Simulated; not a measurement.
# ZrIr (Pm-3m): Grüneisen parameters, part 2 of 2

Does ZrIr (Pm-3m) expand much on heating, by its phonons?

DFT PBEsol, scalar-relativistic, plane waves, PAW; PAW set soft_1.

So far, highest frequency on the path or at a solved wavevector (cm⁻¹): step 2 (response at finite wavevector) 229; step 4 (volume ratio 0.97) 240.

## Step 5: Relaxing at another volume, volume ratio 1.03

The volume is scaled by 1.03 and held; symmetry leaves nothing to relax, so this is a single point. The modes can then be followed against volume.

File input.yaml:

```yaml
crystal:
  lattice:
    - [3.2992974996, 0.0, 0.0]
    - [0.0, 3.2992974996, 0.0]
    - [0.0, 0.0, 3.2992974996]
  atoms:
    - { symbol: Zr, position: [0.5, 0.5, 0.5] }
    - { symbol: Ir, position: [0.0, 0.0, 0.0] }
kpoints:
  mp_grid: { grid: [12, 12, 12] }
hamiltonian:
  xc: pbesol
  pseudopotentials: { kind: paw, paw: { folder: soft_1 }, xc_functional: pbe }
scf:
  occupations: { method: methfessel_paxton, width: 0.2 }
output:
  forces: true
  stress: true
  eigenvalues: true
```

Run with:

```sh
$ dft run input.yaml --threads 4 --pin off --max-ram 10240MiB --backend cpu --events-out ev --progress --plain --runs-dir out
```

Numbers of over 12 decimals in the logs are rounded to 6 here.

What it wrote:

```text
[...]
Crystal: 2 atoms, lattice volume = 35.914 Å³
Basis set: ecut = 420 eV, 739 PW (Γ), exchange–correlation on 48×48×48 points (8 copies of the dense FFT grid, shifted against one another)
Bands: 19, of which v1, the nominal top of the filled ones, is band 15 counted from 1 (14 counted from 0)
Symmetry: 48 space group operations
[...]
k-points: 84 of 1728
[...]
--- Band table (eV; the first three rows and the last of 84) ---
  k-point 0: bands = [... 11 lower, 16.8577, 16.8577, 16.8577, 20.6041, 20.6041, 23.6088, 23.6088, 23.6088]
  k-point 1: bands = [... 11 lower, 16.8413, 16.8413, 16.8959, 20.4417, 20.6594, 23.0691, 23.0691, 23.5148]
  k-point 2: bands = [... 11 lower, 16.8015, 16.8015, 17.0049, 19.9967, 20.7747, 22.1008, 22.1008, 23.2574]
  k-point 83: bands = [... 11 lower, 16.7867, 16.7867, 16.7867, 18.6534, 18.6534, 22.0585, 23.9003, 23.9003]
[key lines of the parts left out:]
SCF converged after 7 iterations
Free energy (F): -15930.607412 eV
Fermi energy:    19.272881 eV
P = ⅓ Tr σ = -5.7361 GPa (-57.361 kbar)
```

The job ended after 0.84 s (4 threads of Arm Neoverse V2, shared host; peak memory 0.35 GiB).

This step gave:

* pressure: -5.736 GPa
* volume per atom: 17.96 Å³

The run ends at a pressure of -5.74 GPa.

## Step 6: Phonons at the other volume, volume ratio 1.03

The phonons are repeated at this volume on the same k and q meshes.

Changes to input.yaml since step 5:

```diff
@@ -16,4 +16,11 @@
 output:
-  forces: true
-  stress: true
   eigenvalues: true
+phonons:
+  method: dfpt
+  qmesh: [4, 4, 4]
+  temperatures: { t_max: 1000, t_step: 50 }
+  qpath:
+    path:
+      - [[0.0, 0.0, 0.0], [0.0, 0.5, 0.0], [0.5, 0.5, 0.0], [0.0, 0.0, 0.0], [0.5, 0.5, 0.5], [0.0, 0.5, 0.0]]
+      - [[0.5, 0.5, 0.5], [0.5, 0.5, 0.0]]
+    npoints: 10
```

What it wrote:

```text
[...]
Crystal: 2 atoms, lattice volume = 35.914 Å³
Basis set: ecut = 420 eV, 739 PW (Γ), exchange–correlation on 48×48×48 points (8 copies of the dense FFT grid, shifted against one another)
Bands: 19, of which v1, the nominal top of the filled ones, is band 15 counted from 1 (14 counted from 0)
Symmetry: 48 space group operations
k-points: 84 of 1728
[...]
k-point 83: bands = [... 11 lower, 16.7866, 16.7866, 16.7866, 18.6533, 18.6533, 22.0585, 23.9003, 23.9003]
[...]
ASR residual: 3.389e-5 → 0.000e0 eV/Å²; symmetrization residual: 2.208e-5 eV/Å²
  ASR residual per site (eV/Å²): 3.39e-5 7.60e-6
  Γ frequencies (cm⁻¹): 0.00 0.00 0.00 145.37 145.37 145.37
--- Phonons (arbitrary-q DFPT): 10 irreducible q on the 4×4×4 mesh ---
[...]
interpolated dispersion: 62 rows × 6 modes
[...]
[key lines of the parts left out:]
SCF converged after 10 iterations
Free energy (F): -15930.607412 eV
Fermi energy:    19.272855 eV
```

It took 4.2 min on 4 threads; peak memory 1.8 GiB.

This step gave:

```
sum-rule residual before enforcement                    : 3.39e-5 eV/Å²
lowest frequency on the path                            : -62.64 cm⁻¹
highest frequency on the path or at a solved wavevector : 219.3 cm⁻¹
highest optical mode at the zone centre (no LO-TO term) : 145.4 cm⁻¹
lowest optical zone-centre mode                         : 145.4 cm⁻¹
lowest mode on the q mesh (acoustic modes at Γ apart)   : -62.64 cm⁻¹
```

Frequencies (cm⁻¹) solved at each irreducible wavevector; negative means imaginary. Frequencies by wavevector, by row:

| q in reciprocal lattice units | star | mode 1 | mode 2 | mode 3 | mode 4 | mode 5 | mode 6 |
| --- | --- | --- | --- | --- | --- | --- | --- |
| 0 0 0 | 1 | 0 | 0 | 0 | 145.4 | 145.4 | 145.4 |
| 0 0 0.25 | 6 | 44.7 | 44.7 | 65.6 | 134.8 | 134.8 | 157.3 |
| 0 0 -0.5 | 3 | 51.1 | 51.1 | 86.6 | 113.7 | 113.7 | 219.3 |
| 0 0.25 0.25 | 12 | -22.6 | 34.9 | 48.7 | 125.5 | 154.8 | 160.2 |
| 0 0.25 -0.5 | 12 | -47.2 | 33.6 | 41.2 | 122.5 | 152 | 205.5 |
| 0 -0.5 -0.5 | 3 | -49.4 | -38.1 | -38.1 | 129.1 | 191.1 | 191.1 |
| 0.25 0.25 0.25 | 8 | -62.6 | -38.7 | -38.7 | 151.5 | 155.5 | 155.5 |
| 0.25 0.25 -0.5 | 12 | -55.8 | -25.5 | 45.5 | 147.8 | 148.6 | 197 |
| 0.25 -0.5 -0.5 | 6 | -56.1 | 29.9 | 29.9 | 153.7 | 189.8 | 189.8 |
| -0.5 -0.5 -0.5 | 1 | 25.3 | 25.3 | 25.3 | 192 | 192 | 192 |

The highest optical mode at the zone centre (no LO-TO term) is 145.4 cm⁻¹, -13.9 cm⁻¹ against the base run.

## Step 7: Grüneisen parameters

The Grüneisen parameter of a mode is minus the logarithmic change of its frequency with volume, −d ln ω / d ln V; weighted by heat capacity it gives the expansion.

Numbers from this step:

- bulk modulus: 208.1 GPa

The phonon branches at the labelled points (cm⁻¹):

```
    point  branch 1  branch 2  branch 3  branch 4  branch 5  branch 6
        Γ         0         0         0       159       159       159
  halfway        48        48        73       147       147       168
        X        61        61        93       123       123       229
  halfway       -42        43        48       132       165       218
        M       -37       -37       -31       140       205       205
  halfway       -22        50        56       137       166       175
        Γ         0         0         0       159       159       159
  halfway       -66       -35       -35       162       167       167
        R        46        46        46       202       202       202
  halfway       -50        26        51       158       162       209
        X        61        61        93       123       123       229
jump to R        46        46        46       202       202       202
  halfway       -45        42        42       165       202       202
        M       -37       -37       -31       140       205       205
```

The same for volume x 0.97:

```csv
point,branch 1,branch 2,branch 3,branch 4,branch 5,branch 6
Γ,0,0,0,173,173,173
X,71,71,99,132,132,240
M,-39,-39,24,151,220,220
Γ,0,0,0,173,173,173
R,62,62,62,213,213,213
X,71,71,99,132,132,240
R,62,62,62,213,213,213
M,-39,-39,24,151,220,220
```

The same for volume x 1.03:

| point | branch 1 | branch 2 | branch 3 | branch 4 | branch 5 | branch 6 |
| --- | --- | --- | --- | --- | --- | --- |
| Γ | 0 | 0 | 0 | 145 | 145 | 145 |
| X | 51 | 51 | 87 | 114 | 114 | 219 |
| M | -49 | -38 | -38 | 129 | 191 | 191 |
| Γ | 0 | 0 | 0 | 145 | 145 | 145 |
| R | 25 | 25 | 25 | 192 | 192 | 192 |
| X | 51 | 51 | 87 | 114 | 114 | 219 |
| R | 25 | 25 | 25 | 192 | 192 | 192 |
| M | -49 | -38 | -38 | 129 | 191 | 191 |

The first set of phonon branches as a text plot (rows in cm⁻¹):

```
    233 |       **                                      **
    221 |      *  **                                 ***
    208 |           *****                     *******     *******
    195 |     *       *  **                 **  **        *
    182 |    *      **     **              *      *        *
    169 |   *                ***       ****        *        **
    156 |***       *          ***********           **
    143 |   **    *  *****   ****   ***              ***      ***
    130 |     ** ****     ***                          **
    117 |       **                                       *
    104 |
     92 |      ***                                      **
     79 |   ***                *
     66 |      ****           *     ***                * *
     53 |  ****  ***       **** *               ********* ***
     40 | **        *     *    *   *        ******   ***  *  *
     27 | *       * **   *      **         *     ****
     14 |*                 **    *          *                 *
      1 |                         **
    -12 |            **          *  *                      *
    -25 |          *  * * *******    **  **       *   *        *
    -37 |             *****            **  *                *  **
    -50 |           **                             ***       **
    -63 |                               ***
         Γ      X      M          Γ            R        X|R     M
```

## Step 8: What came out

```json
{
  "bulk modulus": "208 GPa"
}
```

**Reading.** No expansion is given, because modes are imaginary at one volume or more. The highest optical mode at Γ goes from 173 to 145 cm⁻¹ as the cell grows, a Grüneisen parameter of 2.89. Branches are matched by rank, so values near crossings are rough. With no gap, or one that is small against the smearing, the frequencies hang on the k mesh and the smearing, most of all near Kohn anomalies. The phonon runs are without spin polarisation, although the cell has an odd electron count. Spin-orbit coupling is left out, which can matter for the heavy elements here. The PAW files were made for PBE and serve the other functionals too.

[Logs are printed without paths, hosts, clocks, repeated set-up lines and the standing remarks that a program may print on its own settings, such as how far it seeks lower states.]

[Hosts, paths, dates, database ids (printed as entryN), source tags and the programs' standing remarks are cut or masked in the printed files.]
